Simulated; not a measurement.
Entries from a set of simulations; values are calculated unless marked as measured.

```xyz
4
Lattice="2.471 0.000 0.000 -1.235 2.140 0.000 0.000 0.000 8.088" Properties=species:S:1:pos:R:3 pbc="T T T" subject="Co: parallel and opposed starts" method="LDA; plane-wave spin-polarised DFT, collinear, default PAW files, self-consistent single point (and 2 further levels or steps)" program="unnamed code" settings_of_one_run="cutoff 420 eV, 20×20×6 k-mesh, Fermi-Dirac occupations, smearing width 0.05 eV, search for lower states off" cost="6 runs, 12 min in all on 2 threads of Arm Neoverse V2, shared host (the runs of this entry)" notes="In doubt: couplings from runs with rigid moments are approximate, which bears on exchange couplings and what follows from them; warnings of the run leave room for a lower electronic state (in some of the runs), so energies may not be the lowest and differences between runs may mislead. The run is spin-polarised, with a total moment of 6.36 μB a cell. Functional: LDA. Moments collapse or turn in other orders of this system. The cell is a computed entry of a database, at its computed volume; whether it is the phase that this substance takes at low temperature was not checked, so the results belong to this structure alone. The program’s own search for lower states was off in the run that this rests on." lowest_state_found="ferromagnetic (initial ferro ++++)" largest_site_moment_in_that_state="1.65 μB" net_moment_a_cell_in_that_state="6.36 μB" next_state="antiferromagnetic, 98.7 meV a magnetic atom higher"
Co    0.000    0.000    0.000
Co    0.000    1.426    2.022
Co    0.000    0.000    4.044
Co    1.235    0.713    6.066
```

[Logs and program files are shortened in this print: banners, set-up blocks, solver, clock and traceback lines can be left out without a mark of their own.]

[Logs are printed without paths, hosts, clocks, repeated set-up lines and the standing remarks that a program may print on its own settings, such as how far it seeks lower states.]

[Hosts, paths, dates, database ids (printed as entryN), source tags and the programs' standing remarks are cut or masked in the printed files.]

[Where a cell is said to come from a database of computed structures, the database is the Materials Project.]
